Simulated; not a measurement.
## CrSBr (Pmmn): how robust is the cRPA U?

What does U in CrSBr (Pmmn) depend on besides the window?

Program: an electronic-structure code. Level of theory: constrained RPA on LDA, plane waves, PAW. Results are calculated unless marked as measured.

### Step 1. The starting structure

It takes space group Pmmn (No. 59, orthorhombic). Conventional cell: a = 3.540 Å, b = 4.755 Å, c = 8.394 Å, α = 90.00°, β = 90.00°, γ = 90.00°. Cr has 4 S at 2.39 to 2.42 Å and 2 Br at 2.51 Å nearest. Nearest to S lie 4 Cr at 2.39 to 2.42 Å. Nearest to Br lie 2 Cr at 2.51 Å. Farther neighbours and most contacts between anions are not listed.

Coordinates:

```cif
data_structure
_symmetry_space_group_name_H-M 'P 1'
_symmetry_Int_Tables_number 1
_cell_length_a 3.5405
_cell_length_b 4.7555
_cell_length_c 8.3940
_cell_angle_alpha 90.000
_cell_angle_beta 90.000
_cell_angle_gamma 90.000
_cell_volume 141.33
loop_
_atom_site_label
_atom_site_type_symbol
_atom_site_fract_x
_atom_site_fract_y
_atom_site_fract_z
_atom_site_occupancy
Cr1 Cr 0.50000 0.00000 0.87874 1
Cr2 Cr 0.00000 0.50000 0.12126 1
S3 S 0.50000 0.50000 0.92950 1
S4 S 0.00000 0.00000 0.07050 1
Br5 Br 0.00000 0.00000 0.66596 1
Br6 Br 0.50000 0.50000 0.33404 1
```

The cell and positions are those that the Materials Project relaxed with its own functionals (PBE, PBE+U or r2SCAN), kept fixed. The program's search for lower electronic states was switched off, so nothing shows that the state found is the lowest. The default PAW set here is soft_2. Its files were made with PBE.

### Step 2. Base: Cr t2g, bands v3 to c3, 6×4×2 mesh, medium accuracy

Constrained RPA screens the interaction with every transition except those inside the target bands, which a later many-body model would treat itself.

input.yaml

```yaml
crystal:
  lattice:
    - [0.0, -2.50348055, -2.50348055]
    - [-4.75547185, 0.0, 0.0]
    - [0.0, 5.93548427, -5.93548427]
  atoms:
    - { symbol: Cr, position: [0.5, 0.0, 0.8787434] }
    - { symbol: Cr, position: [0.0, 0.5, 0.1212566] }
    - { symbol: S, position: [0.5, 0.5, 0.92950143] }
    - { symbol: S, position: [0.0, 0.0, 0.07049857] }
    - { symbol: Br, position: [0.0, 0.0, 0.66595786] }
    - { symbol: Br, position: [0.5, 0.5, 0.33404214] }
kpoints:
  mp_grid: { grid: [6, 8, 4] }
hamiltonian:
  xc: lda
scf:
  occupations: { method: gaussian, width: 0.08 }
  n_extra_bands: 24
  max_iter: 150
  lower_state_search: "off"
output:
  crpa:
    kmesh: [6, 4, 2]
    target_bands: [v3, c3]
    projections: [{ species: Cr, l: d, shell: 3, orbitals: [dxz, dyz, dxy] }]
  local_orbitals:
    kmesh: [12, 8, 4]
    orbitals: [{ species: Cr, l: d, shell: 3, orbitals: [dxz, dyz, dxy] }]
    window: { bands: [v3, c3] }
    seedname: lo
```

Started as:

```console
$ dft run input.yaml --threads 8 --pin off --max-ram 14745MiB --backend cpu --events-out ev --progress --plain --runs-dir out
```

Numbers of over 12 decimals in the logs are rounded to 6 here.

The program printed:

```text
scf.n_extra_bands = 24 over 27 filled bands (N_el = 54.0): the run solves 51 bands
Engine: dft, aarch64-unknown-linux-gnu
Pseudopotentials: kind: paw
Pseudopotential: Cr, paw, valence charge 14, recommended cutoff 420 eV (normal), Cr.paw
Pseudopotential: S, paw, valence charge 6, recommended cutoff 420 eV (normal), S.paw
Pseudopotential: Br, paw, valence charge 7, recommended cutoff 420 eV (normal), Br.paw
Functional definition: SPW92
  exchange = slater_x
  correlation = pw_c
Crystal: 6 atoms, lattice volume = 141.327 Å³
Basis set: ecut = 420 eV, 2721 PW (Γ)
Bands: 51, of which v1, the nominal top of the filled ones, is band 27 counted from 1 (26 counted from 0)
Symmetry: 8 space group operations
Space group: Pmmn (ITA 59), of the structure as read, at distance tolerance 5.2e-5 Å
k-points: 60 of 192
Non-local potential: Cr, projectors of the file, l = 0: 3, l = 1: 2, l = 2: 3, l = 3: 1
Non-local potential: S, projectors of the file, l = 0: 2, l = 1: 2, l = 2: 2
Non-local potential: Br, projectors of the file, l = 0: 2, l = 1: 2, l = 2: 2
PAW form: soft (Blöchl's): semilocal exchange-correlation on the pseudo side does not see the compensation charge
PAW frozen core: Cr, regenerated for the run's functional, and the local potential with it (the file was generated under x = pbe(κ = 0.804, μ = 0.219515), c = pbe(β = 0.066725))
PAW frozen core: S, regenerated for the run's functional, and the local potential with it (the file was generated under x = pbe(κ = 0.804, μ = 0.219515), c = pbe(β = 0.066725))
PAW frozen core: Br, regenerated for the run's functional, and the local potential with it (the file was generated under x = pbe(κ = 0.804, μ = 0.219515), c = pbe(β = 0.066725))
PAW one-centre angular grid: Cr, 590 points (default); XC on 64 Gauss nodes
PAW one-centre angular grid: S, 110 points (default); XC on 64 Gauss nodes
PAW one-centre angular grid: Br, 110 points (default); XC on 64 Gauss nodes
Initial density: superposition of atomic densities (neutral atoms: chi_scale 0, normalization atom), corrected by the library's trained network
Initial wavefunctions: pseudopotential atomic-orbital guess
Functional: x = slater, c = lda
SCF iter   1: F=—  HF=-13774.310340 eV  |F-HF|=—  |Δ(HF+E_count)|=         —  Δρ=7.11e-3  dr2=5.40e-2  ethr=1.77e-3  ⟨swp⟩=6.3  Hψ=14255  notcnv=0  defer=503
preconditioner: auto → LDOS  [metal: Δε(μ)=0.001 eV  Ē_g=11.933 eV  σ=0.080 eV  W_gap=0.01  n_scr=30 (ndim 8)  ℏωp=19.3 eV  f_vac=0.126  D(μ)=20.22/eV (n_scr^D=310)  β→1.0]
SCF iter   2: F=—  HF=-13774.312710 eV  |F-HF|=—  |Δ(HF+E_count)|=   2.37e-3  Δρ=8.28e-3  dr2=4.24e-2  ethr=1.00e-4  ⟨swp⟩=2.6  Hψ=5291  notcnv=0  defer=757
[...]
cRPA screening: q 2/48
cRPA screening: q 3/48
cRPA screening: q 5/48 (q-point 4)
cRPA screening: q 7/48 (q-point 5)
cRPA screening: q 8/48 (q-point 6)
cRPA screening: q 9/48
cRPA screening: q 11/48 (q-point 10)
cRPA screening: q 13/48 (q-point 11)
cRPA screening: q 15/48 (q-point 12)
cRPA screening: q 17/48 (q-point 13)
cRPA screening: q 19/48 (q-point 14)
[...]
cRPA screening: q 43/48 (q-point 27)
cRPA screening: q 45/48 (q-point 28)
cRPA screening: q 47/48 (q-point 29)
cRPA screening: q 48/48 (q-point 30)
SCF converged after 10 iterations
Free energy (F): -13774.301112 eV
Harris-Foulkes:  -13774.301112 eV  (|F-HF|=4.07e-8)
Internal energy: -13774.235876 eV  (E = F + TS)
E sigma→0 (E₀):  -13774.268494 eV
Entropy (-TS):   -0.065236 eV (-10.873 meV/atom)
Fermi energy:    5.721656 eV
--- Per-component energies (eV) ---
  E_band       = -693.766751
  E_kinetic    = 1159.443457
  E_local      = -6838.267736  (includes V_loc(G=0)·N_el)
  E_nonlocal   = 369.938318
  E_hartree    = 2931.254612
  E_xc         = -986.344877
  E_vxc        = -733.284767  (∫ρ·V_xc dr)
  E_paw        = -7740.459474  (= ΣΔE_a)
  E_vpaw       = -514.101555  (= ΣTr[D̂ρ^β])
  E_aug_tail   = 0.000708  (compensation charges beyond the density's cutoff)
  E_ewald      = -2671.250551
  E_core_change = 1.449667  (= ΣΔE_core)
  E_smearing   = -0.065236  (= −TS)
  E_closure    = 0.000000  (closes the sum)
  Σ components = -13774.301112   (vs F -13774.301112, Δ=0.00e0)
--- Band table (eV; the first three rows and the last of 60) ---
  k-point 0: bands = [... 23 lower, 4.6240, 4.9810, 5.1741, 5.1773, 5.6124, 5.9952, 6.1983, 6.4352, ... 20 higher]
  k-point 1: bands = [... 23 lower, 4.5838, 4.9810, 5.1672, 5.2005, 5.6123, 5.9258, 6.2768, 6.4382, ... 20 higher]
  k-point 2: bands = [... 23 lower, 4.5568, 4.9811, 5.1869, 5.1948, 5.6122, 5.8798, 6.3321, 6.4425, ... 20 higher]
  k-point 59: bands = [... 23 lower, 3.3073, 5.4845, 5.4845, 5.7706, 5.7706, 5.8868, 5.8868, 7.6753, ... 20 higher]
--- cRPA (band scheme, projected local orbitals): target bands 25..30 (1-based), 6 Wannier function(s), 6×4×2 mesh, 60 bands' worth read of 65 solved, ecut_chi 136.0 eV, v(q+G=0) probe_charge, pair densities all_electron ---
  χ-basis size per q: N_G = 494..518
  window electrons = 6.0000, filled by tetrahedron_uncorrected; constrained ε̄⁻¹(q = 0, 0) head = 0.090821; min gauge Gram eig = 0.5645
  Kanamori averages over each shell's own Wannier functions (sites counted from 0, functions from 1):
  Each shell's averages of U are screened by what lies outside the whole window alone: parameters of one model of all the shells.
    Site 0, 3D, 3 of 5 d orbitals (Wannier functions 1, 2, 3; wannier90's mr 2, 3, 5):
      screened: U = 1.8219 eV, U' = 1.0962 eV, J = 0.3447 eV
      screened, to within: U = 3.4e-3 eV, U' = 3.4e-3 eV, J = 6.2e-4 eV
      bare: V = 14.8586 eV, V' = 13.7912 eV, J = 0.5086 eV
    Site 1, 3D, 3 of 5 d orbitals (Wannier functions 4, 5, 6; wannier90's mr 2, 3, 5):
      screened: U = 1.8219 eV, U' = 1.0962 eV, J = 0.3447 eV
      screened, to within: U = 3.4e-3 eV, U' = 3.4e-3 eV, J = 6.2e-4 eV
      bare: V = 14.8586 eV, V' = 13.7912 eV, J = 0.5086 eV
  Hermiticity witness max|P − P†| over intra, direct and exchange elements: 8.88e-15 eV (screened), 3.00e-17 eV (bare)
  Reality witness max|Im| over intra, direct and exchange elements: 9.31e-13 eV (screened), 3.85e-12 eV (bare)
```

Elapsed: 6.6 min, on 8 threads of Arm Neoverse V1, shared host; peak memory 1.1 GiB; 51 min of CPU time.

This step gave:

```yaml
u: 1.822 eV
u_prime_inter_orbital: 1.096 eV
j: 0.3447 eV
bare_v: 14.86 eV
bare_j: 0.5086 eV
stated_bound_on_u: 0.003314 eV
u_over_bare_v: 0.1226
electrons_in_the_window: 6.000
head_of_the_constrained_inverse_dielectric_matrix: 0.09082
least_eigenvalue_of_the_projection_s_overlap: 0.5645
target_functions: 6
bands_in_the_sums: 60
r_m_s_miss_of_the_model_bands: 0.003656 eV
width_of_the_target_bands: 1.351 eV
weight_of_the_projected_orbitals_in_the_window: 0.8556
```

On the Cr t2g shell, screening brings the on-site interaction from 14.9 eV down to U = 1.82 eV.

### Step 3. Changed: 4×2×2 mesh

input.yaml: that of step 2 with these lines changed.

```diff
@@ -23,9 +23,4 @@
   crpa:
-    kmesh: [6, 4, 2]
+    kmesh: [4, 2, 2]
     target_bands: [v3, c3]
     projections: [{ species: Cr, l: d, shell: 3, orbitals: [dxz, dyz, dxy] }]
-  local_orbitals:
-    kmesh: [12, 8, 4]
-    orbitals: [{ species: Cr, l: d, shell: 3, orbitals: [dxz, dyz, dxy] }]
-    window: { bands: [v3, c3] }
-    seedname: lo
```

The program printed:

```text
[...]
Crystal: 6 atoms, lattice volume = 141.327 Å³
Basis set: ecut = 420 eV, 2721 PW (Γ)
Bands: 51, of which v1, the nominal top of the filled ones, is band 27 counted from 1 (26 counted from 0)
Symmetry: 8 space group operations
[...]
k-points: 60 of 192
[...]
SCF iter   1: F=—  HF=-13774.310340 eV  |F-HF|=—  |Δ(HF+E_count)|=         —  Δρ=7.11e-3  dr2=5.40e-2  ethr=1.77e-3  ⟨swp⟩=6.3  Hψ=14255  notcnv=0  defer=503
[...]
SCF iter  10: F=-13774.301112 eV  HF=-13774.301112 eV  |F-HF|=4.07e-8  |Δ(HF+E_count)|=   7.35e-8  Δρ=5.49e-6  dr2=4.79e-8  ethr=1.85e-10  ⟨swp⟩=10.1  Hψ=15353  notcnv=0
SCF 1 converged in 10 iterations: F = -13774.301112 eV  dr2 = 4.79e-8
[...]
NSCF: frozen V_eff on 12 k-points
[...]
cRPA screening: q 1/16
cRPA screening: q 2/16
cRPA screening: q 3/16
cRPA screening: q 4/16
cRPA screening: q 5/16
cRPA screening: q 7/16 (q-point 6)
[...]
--- Band table (eV; the first three rows and the last of 60) ---
  k-point 0: bands = [... 23 lower, 4.6240, 4.9810, 5.1741, 5.1773, 5.6124, 5.9952, 6.1983, 6.4352, ... 20 higher]
  k-point 1: bands = [... 23 lower, 4.5838, 4.9810, 5.1672, 5.2005, 5.6123, 5.9258, 6.2768, 6.4382, ... 20 higher]
  k-point 2: bands = [... 23 lower, 4.5568, 4.9811, 5.1869, 5.1948, 5.6122, 5.8798, 6.3321, 6.4425, ... 20 higher]
  k-point 59: bands = [... 23 lower, 3.3073, 5.4845, 5.4845, 5.7706, 5.7706, 5.8868, 5.8868, 7.6753, ... 20 higher]
[...]
χ-basis size per q: N_G = 496..522
[...]
Site 0, 3D, 3 of 5 d orbitals (Wannier functions 1, 2, 3; wannier90's mr 2, 3, 5):
      screened: U = 1.7104 eV, U' = 0.9716 eV, J = 0.3487 eV
      screened, to within: U = 2.3e-3 eV, U' = 2.3e-3 eV, J = 4.3e-4 eV
      bare: V = 15.1317 eV, V' = 14.0424 eV, J = 0.5142 eV
    Site 1, 3D, 3 of 5 d orbitals (Wannier functions 4, 5, 6; wannier90's mr 2, 3, 5):
      screened: U = 1.7104 eV, U' = 0.9716 eV, J = 0.3487 eV
      screened, to within: U = 2.3e-3 eV, U' = 2.3e-3 eV, J = 4.3e-4 eV
      bare: V = 15.1317 eV, V' = 14.0424 eV, J = 0.5142 eV
[...]
[key lines of the parts left out:]
SCF converged after 10 iterations
Free energy (F): -13774.301112 eV
Fermi energy:    5.721656 eV
```

Wall time 87 s (8 threads); peak memory 0.96 GiB; 11 min of CPU time.

This step gave:

* U: 1.710 eV
* U prime (inter-orbital): 0.9716 eV
* J: 0.3487 eV
* bare V: 15.13 eV
* bare J: 0.5142 eV
* stated bound on U: 0.002274 eV
* U over bare V: 0.1130
* electrons in the window: 6.000
* head of the constrained inverse dielectric matrix: 0.07978
* least eigenvalue of the projection's overlap: 0.5658
* target functions: 6
* bands in the sums: 60
* width of the target bands: 1.351 eV
* weight of the projected orbitals in the window: 0.8556

On the Cr t2g shell, screening brings the on-site interaction from 15.1 eV down to U = 1.71 eV.

### Step 4. Changed: 2×2×2 mesh

input.yaml: that of step 3 with these lines changed.

```diff
@@ -23,3 +23,3 @@
   crpa:
-    kmesh: [4, 2, 2]
+    kmesh: [2, 2, 2]
     target_bands: [v3, c3]
```

The program printed:

```text
[...]
Crystal: 6 atoms, lattice volume = 141.327 Å³
Basis set: ecut = 420 eV, 2721 PW (Γ)
Bands: 51, of which v1, the nominal top of the filled ones, is band 27 counted from 1 (26 counted from 0)
Symmetry: 8 space group operations
[...]
k-points: 60 of 192
[...]
screened: U = 2.0235 eV, U' = 1.2561 eV, J = 0.3582 eV
      screened, to within: U = 3.4e-3 eV, U' = 3.4e-3 eV, J = 4.5e-4 eV
      bare: V = 15.4948 eV, V' = 14.3471 eV, J = 0.5215 eV
    Site 1, 3D, 3 of 5 d orbitals (Wannier functions 4, 5, 6; wannier90's mr 2, 3, 5):
      screened: U = 2.0235 eV, U' = 1.2561 eV, J = 0.3582 eV
      screened, to within: U = 3.4e-3 eV, U' = 3.4e-3 eV, J = 4.5e-4 eV
      bare: V = 15.4948 eV, V' = 14.3471 eV, J = 0.5215 eV
[...]
[key lines of the parts left out:]
SCF converged after 10 iterations
Free energy (F): -13774.301112 eV
Fermi energy:    5.721656 eV
```

Run time: 39 s. Hardware: 8 threads; peak memory 0.91 GiB.

Numbers from this step:

```yaml
u: 2.023 eV
u_prime_inter_orbital: 1.256 eV
j: 0.3582 eV
bare_v: 15.49 eV
bare_j: 0.5215 eV
stated_bound_on_u: 0.003326 eV
u_over_bare_v: 0.1306
electrons_in_the_window: 6.000
head_of_the_constrained_inverse_dielectric_matrix: 0.09638
least_eigenvalue_of_the_projection_s_overlap: 0.6783
target_functions: 6
bands_in_the_sums: 60
width_of_the_target_bands: 1.351 eV
weight_of_the_projected_orbitals_in_the_window: 0.8556
```

On the Cr t2g shell, screening brings the on-site interaction from 15.5 eV down to U = 2.02 eV.

### Step 5. Changed: accuracy low

input.yaml: that of step 4 with these lines changed.

```diff
@@ -23,4 +23,5 @@
   crpa:
-    kmesh: [2, 2, 2]
+    kmesh: [6, 4, 2]
     target_bands: [v3, c3]
     projections: [{ species: Cr, l: d, shell: 3, orbitals: [dxz, dyz, dxy] }]
+    accuracy: low
```

The program printed:

```text
[...]
Crystal: 6 atoms, lattice volume = 141.327 Å³
Basis set: ecut = 420 eV, 2721 PW (Γ)
Bands: 51, of which v1, the nominal top of the filled ones, is band 27 counted from 1 (26 counted from 0)
Symmetry: 8 space group operations
[...]
k-points: 60 of 192
[...]
screened: U = 1.8024 eV, U' = 1.0800 eV, J = 0.3423 eV
      screened, to within: U = 6.5e-2 eV, U' = 6.5e-2 eV, J = 9.8e-3 eV
      bare: V = 14.8586 eV, V' = 13.7912 eV, J = 0.5086 eV
    Site 1, 3D, 3 of 5 d orbitals (Wannier functions 4, 5, 6; wannier90's mr 2, 3, 5):
      screened: U = 1.8024 eV, U' = 1.0800 eV, J = 0.3423 eV
      screened, to within: U = 6.5e-2 eV, U' = 6.5e-2 eV, J = 9.8e-3 eV
      bare: V = 14.8586 eV, V' = 13.7912 eV, J = 0.5086 eV
[...]
[key lines of the parts left out:]
SCF converged after 10 iterations
Free energy (F): -13774.301112 eV
Fermi energy:    5.721656 eV
```

Elapsed: 2.5 min, on 8 threads; peak memory 1 GiB.

This step gave:

```yaml
u: 1.802 eV
u_prime_inter_orbital: 1.080 eV
j: 0.3423 eV
bare_v: 14.86 eV
bare_j: 0.5086 eV
stated_bound_on_u: 0.06414 eV
u_over_bare_v: 0.1213
electrons_in_the_window: 6.000
head_of_the_constrained_inverse_dielectric_matrix: 0.09081
least_eigenvalue_of_the_projection_s_overlap: 0.5645
target_functions: 6
bands_in_the_sums: 60
width_of_the_target_bands: 1.351 eV
weight_of_the_projected_orbitals_in_the_window: 0.8556
```

On the Cr t2g shell, screening brings the on-site interaction from 14.9 eV down to U = 1.80 eV.

(Part 1 of 2 ends here.)

[Paths, hosts, dates, memory and timing lines, banners, echoed tables and standing remarks are left out of the program output.]

[Logs are printed without paths, hosts, clocks, repeated set-up lines and the standing remarks that a program may print on its own settings, such as how far it seeks lower states.]

[Runs of the session that timed out or met a known fault of the program may be left out.]

[Hosts, paths, dates, database ids (printed as entryN), source tags and the programs' standing remarks are cut or masked in the printed files.]
